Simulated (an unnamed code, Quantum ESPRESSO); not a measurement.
System: H, space group I4/mmm.

```cif
data_structure
_symmetry_space_group_name_H-M 'P 1'
_symmetry_Int_Tables_number 1
_cell_length_a 3.2504
_cell_length_b 3.2504
_cell_length_c 3.2504
_cell_angle_alpha 116.836
_cell_angle_beta 116.836
_cell_angle_gamma 95.573
_cell_volume 25.31
loop_
_atom_site_label
_atom_site_type_symbol
_atom_site_fract_x
_atom_site_fract_y
_atom_site_fract_z
_atom_site_occupancy
H1 H 0.91307 0.91307 0.00000 1
H2 H 0.08693 0.08693 0.00000 1
```

Computed with the unnamed code: DFT PBEsol, scalar-relativistic, plane waves, PAW. Settings: cutoff 420 eV, 8×8×8 k-mesh, fixed occupations. Semilocal functionals usually give gaps that are too small, and light masses that are too light along with them.

Q: What does the calculation give for the ε∞?

With one main axis (tetragonal system), two principal values must be equal and the third, along that axis, is free. The principal values of the ε∞ are 1.45, 1.45 and 1.64.

ε∞:

```
1.45 0.00 0.00
0.00 1.45 0.00
0.00 0.00 1.64
```

Wall times in the study that this comes from, which may hold more runs than are used here (PBEsol, H, 2 atoms), on shared hosts:

| program | run | k-mesh | cutoff | dense mesh | hardware | runs | wall time |
| --- | --- | --- | --- | --- | --- | --- | --- |
| unnamed code | SCF | 8×8×8 | 420 eV | – | 4 threads of Arm Neoverse V2 | 1 | 0.73 s |
| unnamed code | relaxation of atoms | 8×8×8 | 420 eV | – | 4 threads of Arm Neoverse V2 | 1 | 0.68 s |
| unnamed code | SCF, dense-mesh levels and bands, from a saved state | 8×8×8 | 420 eV | 14×14×14 | 4 threads of Arm Neoverse V2 | 1 | 0.64 s |
| unnamed code | SCF and states at listed k-points, from a saved state | 8×8×8 | 420 eV | – | 4 threads of Arm Neoverse V2 | 3 | 0.33 to 0.55 s each |
| unnamed code | relaxation of atoms and states at listed k-points | 6×6×6 | 420 eV | – | 4 threads of Arm Neoverse V2 | 6 | 0.33 to 0.66 s each |
| unnamed code | DFPT phonons | 8×8×8 | 420 eV | – | 4 threads of Arm Neoverse V2 | 1 | 1.6 s |

Each time is that of one step. Some steps read the files of earlier runs, which need not all be listed here.

[Launcher and loader lines and one remark on files are left out of these logs.]

[Logs are printed without paths, hosts, clocks, repeated set-up lines and the standing remarks that a program may print on its own settings, such as how far it seeks lower states.]

[Hosts, paths, dates, database ids (printed as entryN), source tags and the programs' standing remarks are cut or masked in the printed files.]

[This study's Quantum ESPRESSO runs used version 7.5.]
